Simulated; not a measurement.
# Collinear magnetic orders of CrTe4Au

A self-consistent run ends on one state, which hangs on the start. Several orders of CrTe4Au are therefore started and their energies compared.

Calculated with an electronic-structure code; PBE with U = 3.5 eV on Cr d; plane-wave spin-polarised DFT, collinear, default PAW files, self-consistent single point.

Report form: the programs' logs are mostly left out.

In doubt: couplings from runs with rigid moments are approximate, which bears on exchange couplings and what follows from them.

## Step 1: The structure

The structure is monoclinic, space group P2/m (No. 10). Conventional cell: a = 5.608 Å, b = 4.042 Å, c = 7.573 Å, α = 90.00°, β = 91.10°, γ = 90.00°. Nearest to Cr lie 6 Te at 2.75 to 2.77 Å. Nearest to Te lie 2 Au at 2.69 Å and 1 Cr at 2.75 Å. Nearest to Te lie 2 Cr at 2.77 Å and 1 Te at 2.85 Å and 1 Au at 3.32 Å. Au has 6 Te at 2.69 to 3.32 Å nearest. Farther neighbours and most contacts between anions are not listed.

As a file:

```cif
data_structure
_symmetry_space_group_name_H-M 'P 1'
_symmetry_Int_Tables_number 1
_cell_length_a 5.6079
_cell_length_b 4.0416
_cell_length_c 7.5731
_cell_angle_alpha 90.000
_cell_angle_beta 91.096
_cell_angle_gamma 90.000
_cell_volume 171.61
loop_
_atom_site_label
_atom_site_type_symbol
_atom_site_fract_x
_atom_site_fract_y
_atom_site_fract_z
_atom_site_occupancy
Cr1 Cr 0.00000 0.50000 0.50000 1
Te2 Te 0.78514 0.50000 0.17000 1
Te3 Te 0.70269 0.00000 0.61606 1
Te4 Te 0.21486 0.50000 0.83000 1
Te5 Te 0.29731 0.00000 0.38394 1
Au6 Au 0.00000 0.00000 0.00000 1
```

## Step 2: Run 1 (ferro +)

The first start has every moment pointing the same way.

input.yaml reads:

```yaml
crystal:
  lattice:
    - [5.6078991734, 0.0, 0.0]
    - [0.0, 4.04164281, 0.0]
    - [-0.1448778543, 0.0, 7.5716833563]
  atoms:
    - { symbol: Cr, position: [0.0, 0.5, 0.5], spin: 3.0 }
    - { symbol: Te, position: [0.78514469, 0.5, 0.16999537] }
    - { symbol: Te, position: [0.70268527, 0.0, 0.61605974] }
    - { symbol: Te, position: [0.21485531, 0.5, 0.83000463] }
    - { symbol: Te, position: [0.29731473, 0.0, 0.38394026] }
    - { symbol: Au, position: [0.0, 0.0, 0.0] }
magnetization:
  spin_polarized: true
kpoints:
  mp_grid: { grid: [6, 8, 4] }
hamiltonian:
  xc: pbe
  hubbard: { sites: [{ species: Cr, l: d, u_eff: 3.5 }] }
scf:
  occupations: { method: fermi_dirac, width: 0.05 }
checkpoint:
  write: ground.run
  compress: false
  write_wavefunctions: false
  write_every: 100000
```

The run is started by

```console
$ dft run input.yaml --threads 4 --pin off --max-ram 8192MiB --backend cpu --events-out ev --progress --plain --runs-dir out
```

Wall time 8.9 min (4 threads of Arm Neoverse V1, shared host); peak memory 4.8 GiB; 35 min of CPU time.

Site moment by atom:

```csv
atom,site moment (μB)
Cr1,3.51
Te2,-0.08
Te3,-0.16
Te4,-0.08
Te5,-0.16
Au6,0.00
```

The run ends ferromagnetic, with moments up to 3.51 μB.

## Step 3: Order 2, typed as antiferro q=(0,1/2,0) +−

Wavevectors q are in fractions of the reciprocal vectors of the first cell as typed.

Now an order with opposed moments, at the same cutoff and smearing.

To compare like with like, the orbital state of the lowest run so far is carried over.

The cell is doubled to 12 atoms to hold this order.

input.yaml reads:

```yaml
crystal:
  lattice:
    - [5.6078991734, 0.0, 0.0]
    - [0.0, 8.08328562, 0.0]
    - [-0.1448778543, 0.0, 7.5716833563]
  atoms:
    - { symbol: Cr, position: [0.0, 0.25, 0.5], spin: 3.0 }
    - { symbol: Cr, position: [0.0, 0.75, 0.5], spin: -3.0 }
    - { symbol: Te, position: [0.78514469, 0.25, 0.16999537] }
    - { symbol: Te, position: [0.78514469, 0.75, 0.16999537] }
    - { symbol: Te, position: [0.70268527, 0.0, 0.61605974] }
    - { symbol: Te, position: [0.70268527, 0.5, 0.61605974] }
    - { symbol: Te, position: [0.21485531, 0.25, 0.83000463] }
    - { symbol: Te, position: [0.21485531, 0.75, 0.83000463] }
    - { symbol: Te, position: [0.29731473, 0.0, 0.38394026] }
    - { symbol: Te, position: [0.29731473, 0.5, 0.38394026] }
    - { symbol: Au, position: [0.0, 0.0, 0.0] }
    - { symbol: Au, position: [0.0, 0.5, 0.0] }
magnetization:
  spin_polarized: true
kpoints:
  mp_grid: { grid: [6, 4, 4] }
hamiltonian:
  xc: pbe
  hubbard:
    occupation_matrices:
      a0_more:
        matrix:
          - [0.8191, 0.1404, 0.0, -0.0229, 0.0]
          - [0.1404, 0.8658, 0.0, 0.0244, 0.0]
          - [0.0, 0.0, 0.9416, 0.0, -0.0931]
          - [-0.0229, 0.0244, 0.0, 0.9805, 0.0]
          - [0.0, 0.0, -0.0931, 0.0, 0.7539]
      a0_less:
        matrix:
          - [0.1363, -0.0803, 0.0, 0.0202, 0.0]
          - [-0.0803, 0.1002, 0.0, -0.0074, 0.0]
          - [0.0, 0.0, 0.0554, 0.0, 0.0596]
          - [0.0202, -0.0074, 0.0, 0.0391, 0.0]
          - [0.0, 0.0, 0.0596, 0.0, 0.1736]
    sites:
      - { site: 0, l: d, u_eff: 3.5, starting_ns: [{ spin: up, occupation_matrix: a0_more }, { spin: down, occupation_matrix: a0_less }] }
      - { site: 1, l: d, u_eff: 3.5, starting_ns: [{ spin: up, occupation_matrix: a0_less }, { spin: down, occupation_matrix: a0_more }] }
scf:
  occupations: { method: fermi_dirac, width: 0.05 }
  lower_state_search: "off"
checkpoint:
  write: ground.run
  compress: false
  write_wavefunctions: false
  write_every: 100000
```

The job ended after 74 s (4 threads; peak memory 3.1 GiB; 4.9 min of CPU time).

Site moment by atom:

```csv
atom,site moment (μB)
Cr1,3.51
Cr2,-3.51
Te3,-0.10
Te4,0.10
Te5,0.00
Te6,0.00
Te7,-0.10
Te8,0.10
Te9,0.00
Te10,0.00
Au11,0.00
Au12,0.00
```

The run ends antiferromagnetic, with moments up to 3.51 μB, 0.934 meV an atom below the first run in free energy.

## Step 4: Run 3 (antiferro q=(1/2,1/2,0) +−)

A self-consistent run from these starting moments shows which magnetic state they lead to.

To compare like with like, the orbital state of the lowest run so far is carried over.

The cell is doubled to 12 atoms to hold this order.

This run holds the same structure in another cell (a 5.608 → 11.216 Å, b 8.083 → 6.913 Å, α 90.0 → 90.9°, γ 90.0 → 35.8°).

input.yaml reads:

```yaml
crystal:
  lattice:
    - [11.2157983468, 0.0, 0.0]
    - [5.6078991734, 4.04164281, 0.0]
    - [-0.1448778543, 0.0, 7.5716833563]
  atoms:
    - { symbol: Cr, position: [0.75, 0.5, 0.5], spin: 3.0 }
    - { symbol: Cr, position: [0.25, 0.5, 0.5], spin: -3.0 }
    - { symbol: Te, position: [0.142572345, 0.5, 0.16999537] }
    - { symbol: Te, position: [0.642572345, 0.5, 0.16999537] }
    - { symbol: Te, position: [0.351342635, 0.0, 0.61605974] }
    - { symbol: Te, position: [0.851342635, 0.0, 0.61605974] }
    - { symbol: Te, position: [0.857427655, 0.5, 0.83000463] }
    - { symbol: Te, position: [0.357427655, 0.5, 0.83000463] }
    - { symbol: Te, position: [0.148657365, 0.0, 0.38394026] }
    - { symbol: Te, position: [0.648657365, 0.0, 0.38394026] }
    - { symbol: Au, position: [0.0, 0.0, 0.0] }
    - { symbol: Au, position: [0.5, 0.0, 0.0] }
magnetization:
  spin_polarized: true
kpoints:
  mp_grid: { grid: [4, 8, 4] }
hamiltonian:
  xc: pbe
  hubbard:
    occupation_matrices:
      a0_more:
        matrix:
          - [0.8093, 0.1401, 0.0, -0.0259, 0.0]
          - [0.1401, 0.8705, 0.0, 0.0281, 0.0]
          - [0.0, 0.0, 0.9407, 0.0, -0.0924]
          - [-0.0259, 0.0281, 0.0, 0.9823, 0.0]
          - [0.0, 0.0, -0.0924, 0.0, 0.7602]
      a0_less:
        matrix:
          - [0.1374, -0.081, 0.0, 0.0175, 0.0]
          - [-0.081, 0.1059, 0.0, -0.0104, 0.0]
          - [0.0, 0.0, 0.053, 0.0, 0.0534]
          - [0.0175, -0.0104, 0.0, 0.0345, 0.0]
          - [0.0, 0.0, 0.0534, 0.0, 0.1666]
    sites:
      - { site: 0, l: d, u_eff: 3.5, starting_ns: [{ spin: up, occupation_matrix: a0_more }, { spin: down, occupation_matrix: a0_less }] }
      - { site: 1, l: d, u_eff: 3.5, starting_ns: [{ spin: up, occupation_matrix: a0_less }, { spin: down, occupation_matrix: a0_more }] }
scf:
  occupations: { method: fermi_dirac, width: 0.05 }
  lower_state_search: "off"
checkpoint:
  write: ground.run
  compress: false
  write_wavefunctions: false
  write_every: 100000
```

Run time: 2.4 min. Hardware: 4 threads; peak memory 3.3 GiB; 9.4 min of CPU time.

Site moment by atom:

```csv
atom,site moment (μB)
Cr1,3.49
Cr2,-3.49
Te3,0.08
Te4,-0.08
Te5,0.00
Te6,0.00
Te7,-0.08
Te8,0.08
Te9,0.00
Te10,0.00
Au11,0.00
Au12,0.00
```

The run ends antiferromagnetic, with moments up to 3.49 μB, 4.27 meV an atom above the first run in free energy.

## Step 5: Start 4: antiferro q=(1/2,0,0) +−

The density is converged from the given moments; the state reached depends on that start.

To compare like with like, the orbital state of the lowest run so far is carried over.

This order needs a doubled cell of 12 atoms.

This run holds the same structure in another cell (b 6.913 → 4.042 Å, α 90.9 → 90.0°, γ 35.8 → 90.0°).

input.yaml, the sections that differ from step 4:

```yaml
crystal:
  lattice:
    - [11.2157983468, 0.0, 0.0]
    - [0.0, 4.04164281, 0.0]
    - [-0.1448778543, 0.0, 7.5716833563]
  atoms:
    - { symbol: Cr, position: [0.0, 0.5, 0.5], spin: 3.0 }
    - { symbol: Cr, position: [0.5, 0.5, 0.5], spin: -3.0 }
    - { symbol: Te, position: [0.392572345, 0.5, 0.16999537] }
    - { symbol: Te, position: [0.892572345, 0.5, 0.16999537] }
    - { symbol: Te, position: [0.351342635, 0.0, 0.61605974] }
    - { symbol: Te, position: [0.851342635, 0.0, 0.61605974] }
    - { symbol: Te, position: [0.107427655, 0.5, 0.83000463] }
    - { symbol: Te, position: [0.607427655, 0.5, 0.83000463] }
    - { symbol: Te, position: [0.148657365, 0.0, 0.38394026] }
    - { symbol: Te, position: [0.648657365, 0.0, 0.38394026] }
    - { symbol: Au, position: [0.0, 0.0, 0.0] }
    - { symbol: Au, position: [0.5, 0.0, 0.0] }
kpoints:
  mp_grid: { grid: [3, 8, 4] }
# magnetization, hamiltonian, scf, checkpoint: as in step 4
```

Elapsed: 85 s, on 4 threads; peak memory 2.9 GiB; 5.6 min of CPU time.

The run ends antiferromagnetic, with moments up to 3.55 μB, 9.47 meV an atom below the first run in free energy.

## Step 6: Start 5: antiferro q=(0,1/2,0) +−

The same order again, its shells started from the orbital state of the lowest run.

input.yaml reads:

```yaml
crystal:
  lattice:
    - [5.6078991734, 0.0, 0.0]
    - [0.0, 8.08328562, 0.0]
    - [-0.1448778543, 0.0, 7.5716833563]
  atoms:
    - { symbol: Cr, position: [0.0, 0.25, 0.5], spin: 3.0 }
    - { symbol: Cr, position: [0.0, 0.75, 0.5], spin: -3.0 }
    - { symbol: Te, position: [0.78514469, 0.25, 0.16999537] }
    - { symbol: Te, position: [0.78514469, 0.75, 0.16999537] }
    - { symbol: Te, position: [0.70268527, 0.0, 0.61605974] }
    - { symbol: Te, position: [0.70268527, 0.5, 0.61605974] }
    - { symbol: Te, position: [0.21485531, 0.25, 0.83000463] }
    - { symbol: Te, position: [0.21485531, 0.75, 0.83000463] }
    - { symbol: Te, position: [0.29731473, 0.0, 0.38394026] }
    - { symbol: Te, position: [0.29731473, 0.5, 0.38394026] }
    - { symbol: Au, position: [0.0, 0.0, 0.0] }
    - { symbol: Au, position: [0.0, 0.5, 0.0] }
magnetization:
  spin_polarized: true
kpoints:
  mp_grid: { grid: [6, 4, 4] }
hamiltonian:
  xc: pbe
  hubbard:
    occupation_matrices:
      a0_more:
        matrix:
          - [0.8241, 0.1337, 0.0, -0.0209, 0.0]
          - [0.1337, 0.8726, 0.0, 0.0237, 0.0]
          - [0.0, 0.0, 0.9418, 0.0, -0.0893]
          - [-0.0209, 0.0237, 0.0, 0.9808, 0.0]
          - [0.0, 0.0, -0.0893, 0.0, 0.7636]
      a0_less:
        matrix:
          - [0.1289, -0.0751, 0.0, 0.0193, 0.0]
          - [-0.0751, 0.0973, 0.0, -0.0079, 0.0]
          - [0.0, 0.0, 0.0538, 0.0, 0.054]
          - [0.0193, -0.0079, 0.0, 0.0384, 0.0]
          - [0.0, 0.0, 0.054, 0.0, 0.1633]
    sites:
      - { site: 0, l: d, u_eff: 3.5, starting_ns: [{ spin: up, occupation_matrix: a0_more }, { spin: down, occupation_matrix: a0_less }] }
      - { site: 1, l: d, u_eff: 3.5, starting_ns: [{ spin: up, occupation_matrix: a0_less }, { spin: down, occupation_matrix: a0_more }] }
scf:
  occupations: { method: fermi_dirac, width: 0.05 }
  lower_state_search: "off"
checkpoint:
  write: ground.run
  compress: false
  write_wavefunctions: false
  write_every: 100000
```

Elapsed: 56 s, on 4 threads; peak memory 3.1 GiB; 3.6 min of CPU time.

The run ends antiferromagnetic, with moments up to 3.51 μB, 0.934 meV an atom below the first run in free energy.

It ends on the same state as the earlier run of this order.

## Step 7: Start 6: ferro +

An open shell under U can end in several orbital states, so this order is run again from the occupation matrices of the lowest run so far.

input.yaml reads:

```yaml
crystal:
  lattice:
    - [5.6078991734, 0.0, 0.0]
    - [0.0, 4.04164281, 0.0]
    - [-0.1448778543, 0.0, 7.5716833563]
  atoms:
    - { symbol: Cr, position: [0.0, 0.5, 0.5], spin: 3.0 }
    - { symbol: Te, position: [0.78514469, 0.5, 0.16999537] }
    - { symbol: Te, position: [0.70268527, 0.0, 0.61605974] }
    - { symbol: Te, position: [0.21485531, 0.5, 0.83000463] }
    - { symbol: Te, position: [0.29731473, 0.0, 0.38394026] }
    - { symbol: Au, position: [0.0, 0.0, 0.0] }
magnetization:
  spin_polarized: true
kpoints:
  mp_grid: { grid: [6, 8, 4] }
hamiltonian:
  xc: pbe
  hubbard:
    occupation_matrices:
      a0_more:
        matrix:
          - [0.8241, 0.1337, 0.0, -0.0209, 0.0]
          - [0.1337, 0.8726, 0.0, 0.0237, 0.0]
          - [0.0, 0.0, 0.9418, 0.0, -0.0893]
          - [-0.0209, 0.0237, 0.0, 0.9808, 0.0]
          - [0.0, 0.0, -0.0893, 0.0, 0.7636]
      a0_less:
        matrix:
          - [0.1289, -0.0751, 0.0, 0.0193, 0.0]
          - [-0.0751, 0.0973, 0.0, -0.0079, 0.0]
          - [0.0, 0.0, 0.0538, 0.0, 0.054]
          - [0.0193, -0.0079, 0.0, 0.0384, 0.0]
          - [0.0, 0.0, 0.054, 0.0, 0.1633]
    sites:
      - { site: 0, l: d, u_eff: 3.5, starting_ns: [{ spin: up, occupation_matrix: a0_more }, { spin: down, occupation_matrix: a0_less }] }
scf:
  occupations: { method: fermi_dirac, width: 0.05 }
  lower_state_search: "off"
checkpoint:
  write: ground.run
  compress: false
  write_wavefunctions: false
  write_every: 100000
```

Wall time 46 s (4 threads); peak memory 1.4 GiB.

The run ends ferromagnetic, with moments up to 3.51 μB.

It ends on the same state as the earlier run of this order.

## Step 8: Order 7, typed as antiferro q=(1/2,1/2,0) +−

The same order again, its shells started from the orbital state of the lowest run.

input.yaml reads:

```yaml
crystal:
  lattice:
    - [11.2157983468, 0.0, 0.0]
    - [5.6078991734, 4.04164281, 0.0]
    - [-0.1448778543, 0.0, 7.5716833563]
  atoms:
    - { symbol: Cr, position: [0.75, 0.5, 0.5], spin: 3.0 }
    - { symbol: Cr, position: [0.25, 0.5, 0.5], spin: -3.0 }
    - { symbol: Te, position: [0.142572345, 0.5, 0.16999537] }
    - { symbol: Te, position: [0.642572345, 0.5, 0.16999537] }
    - { symbol: Te, position: [0.351342635, 0.0, 0.61605974] }
    - { symbol: Te, position: [0.851342635, 0.0, 0.61605974] }
    - { symbol: Te, position: [0.857427655, 0.5, 0.83000463] }
    - { symbol: Te, position: [0.357427655, 0.5, 0.83000463] }
    - { symbol: Te, position: [0.148657365, 0.0, 0.38394026] }
    - { symbol: Te, position: [0.648657365, 0.0, 0.38394026] }
    - { symbol: Au, position: [0.0, 0.0, 0.0] }
    - { symbol: Au, position: [0.5, 0.0, 0.0] }
magnetization:
  spin_polarized: true
kpoints:
  mp_grid: { grid: [4, 8, 4] }
hamiltonian:
  xc: pbe
  hubbard:
    occupation_matrices:
      a0_more:
        matrix:
          - [0.8241, 0.1337, 0.0, -0.0209, 0.0]
          - [0.1337, 0.8726, 0.0, 0.0237, 0.0]
          - [0.0, 0.0, 0.9418, 0.0, -0.0893]
          - [-0.0209, 0.0237, 0.0, 0.9808, 0.0]
          - [0.0, 0.0, -0.0893, 0.0, 0.7636]
      a0_less:
        matrix:
          - [0.1289, -0.0751, 0.0, 0.0193, 0.0]
          - [-0.0751, 0.0973, 0.0, -0.0079, 0.0]
          - [0.0, 0.0, 0.0538, 0.0, 0.054]
          - [0.0193, -0.0079, 0.0, 0.0384, 0.0]
          - [0.0, 0.0, 0.054, 0.0, 0.1633]
    sites:
      - { site: 0, l: d, u_eff: 3.5, starting_ns: [{ spin: up, occupation_matrix: a0_more }, { spin: down, occupation_matrix: a0_less }] }
      - { site: 1, l: d, u_eff: 3.5, starting_ns: [{ spin: up, occupation_matrix: a0_less }, { spin: down, occupation_matrix: a0_more }] }
scf:
  occupations: { method: fermi_dirac, width: 0.05 }
  lower_state_search: "off"
checkpoint:
  write: ground.run
  compress: false
  write_wavefunctions: false
  write_every: 100000
```

Wall time 2 min (4 threads); peak memory 3.3 GiB.

The run ends antiferromagnetic, with moments up to 3.49 μB, 4.27 meV an atom above the first run in free energy.

It ends on the same state as the earlier run of this order.

## Step 9: Energies of the orders

Lowest of the starts tried; no proof of the ground state. Ranking, by row:

```csv
typed order,final state,order kept,energy over the lowest (meV an atom),energy (meV a magnetic atom),largest moment (μB),net moment (μB a cell),atoms
"antiferro q=(1/2,0,0) +-",antiferromagnetic,yes,0,0,3.554,0,12
"antiferro q=(0,1/2,0) +-",antiferromagnetic,yes,8.541,51.25,3.512,0,12
ferro +,ferromagnetic,yes,9.475,56.85,3.506,3.079,6
"antiferro q=(1/2,1/2,0) +-",antiferromagnetic,yes,13.74,82.44,3.495,0,12
```

## Step 10: Check by the couplings

Couplings from a run on the lowest state (rigid moments), the nearest shells, then any above a tenth of the largest J:

```csv
pair,distance (Å),mean J (meV),range within the shell (meV)
Cr–Cr,4.04,5.90,0
Cr–Cr,5.61,-1.77,0
Cr–Cr,6.91,-4.88,0
Cr–Cr,7.57,-0.161,0
Cr–Cr,8.08,0.492,0
Cr–Cr,8.58,-0.392,0
Cr–Cr,9.34,-1.29,0
Cr–Cr,9.51,-0.173,0
```

With E = −Σ J e·e over ordered pairs, summed pair by pair out to 11.22 Å, the orders cost (meV a magnetic atom):

```csv
typed order,self-consistent,from the couplings
"antiferro q=(1/2,0,0) +-",0.0,0.0
"antiferro q=(0,1/2,0) +-",51.2,31.8
ferro +,56.8,49.5
"antiferro q=(1/2,1/2,0) +-",82.4,58.6
```

## Step 11: What came out

| Quantity | Value |
| --- | --- |
| lowest state found | antiferromagnetic (typed antiferro q=(1/2,0,0) +−) |
| largest site moment in that state | 3.55 μB |
| net moment a cell in that state | 0 μB |
| next state | antiferromagnetic, 51.2 meV a magnetic atom higher |

**Reading.** Of the runs that finished, the antiferromagnetic state from the start «antiferro q=(1/2,0,0) +−» lies lowest, with moments up to 3.55 μB, 51 meV a magnetic atom below the next, another antiferromagnetic state. The moments on Cr change by no more than 2 % between the orders, so they keep their size. The couplings rank the orders as the self-consistent runs do; the largest miss is 23.8 meV, on an order at 82.4 meV.

Caveats: The k meshes of the cells are not all equivalent, which blurs small differences. Only free energies at a smearing of 0.05 eV are compared; with states at the Fermi level the differences shift at zero width. Only 4 distinct collinear end states were compared; further patterns, canted and longer-period orders are not in the ranking. The cell is a computed entry of a database, at its computed volume; whether it is the phase that this substance takes at low temperature was not checked, so the results belong to this structure alone. The program's own search for lower states was off in the run that this rests on. This state has no gap, for one spin at least. Whether the real crystal is a metal was not checked: correlation or a distortion that this level or cell lacks can open a gap in such compounds, and a U can create order in a metal.

[Logs and program files are shortened in this print: banners, set-up blocks, solver, clock and traceback lines can be left out without a mark of their own.]

[Logs are printed without paths, hosts, clocks, repeated set-up lines and the standing remarks that a program may print on its own settings, such as how far it seeks lower states.]

[Hosts, paths, dates, database ids (printed as entryN), source tags and the programs' standing remarks are cut or masked in the printed files.]

[Where a cell is said to come from a database of computed structures, the database is the Materials Project.]
